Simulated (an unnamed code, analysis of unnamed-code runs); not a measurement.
# Calculated records

## CsNiCl3 (P6_3/mmc): a line between two Cl sites for an added hole

The cell holds 60 atoms: 12 Cs, 12 Ni and 36 Cl. Its edges and angles: a = 12.332 Å, b = 12.332 Å, c = 11.762 Å, α = 90.0°, β = 90.0°, γ = 120.0°. It derives from CsNiCl3 (space group P6_3/mmc). Nearest the centre at fractional (0.743, 0.410, 0.375): Cl30 at 1.54 Å, Ni42 at 1.86 Å, Ni9 at 1.88 Å, Cl24 at 2.09 Å, Cl14 at 2.67 Å, Cl27 at 3.06 Å, Cl57 at 3.06 Å, Cs4 at 3.33 Å. The cell carries charge +1.

```
method                                        : plane-wave PAW DFT, PBEsol+U; relaxation of all atoms of a supercell at fixed charge in a uniform background; PAW set soft_1 (and 3 further levels or steps)
program                                       : the unnamed code and analysis of the unnamed code runs 0.2.0
settings of one run                           : cutoff 420 eV, 1×1×1 k-mesh, smearing width 0.01 eV, sites (29, 23), host order antiferromagnetic in the unit cell, high spin, PAW set soft 1, cell from the host's, relaxed in a run of its own, Hubbard terms Ni d U_eff 5 eV; Cl p U_eff 5 eV
cost                                          : 14 runs, 2.1 h in all on 4 threads of Arm Neoverse V1, shared host (the runs of this entry)
notes                                         : In doubt: warnings of the run leave room for a lower electronic state (unnamed code), so energies may not be the lowest and differences between runs may mislead. The cell carries charge +1 in a uniform background. The run is spin-polarised, with a total moment of 1.00 μB a cell (absolute 24.42). One k-point samples the zone, so gaps and level spacings can miss the band edges. A straight line need not be the lowest path, so the true barrier at this U can be lower, or higher if the ends can still break their symmetry. The magnetic order was assumed and need not be the ground state. [rest of the remark cut]
barrier forward                               : 0.51 eV
barrier backward                              : 0.51 eV
distance of the two sites without the carrier : 3.29 Å
carrier at the midpoint                       : on one site
```

On this line the hole must cross 0.51 eV to hop 3.29 Å; both ends have the same energy within 0.005 eV. At the midpoint the lowest state found keeps the carrier on one site, so the two localised curves cross in a cusp. This suggests weak coupling and a hop slower than the barrier alone implies, though U itself penalises the shared state.

[Logs are printed without paths, hosts, clocks, repeated set-up lines and the standing remarks that a program may print on its own settings, such as how far it seeks lower states.]

[Hosts, paths, dates, database ids (printed as entryN), source tags and the programs' standing remarks are cut or masked in the printed files.]
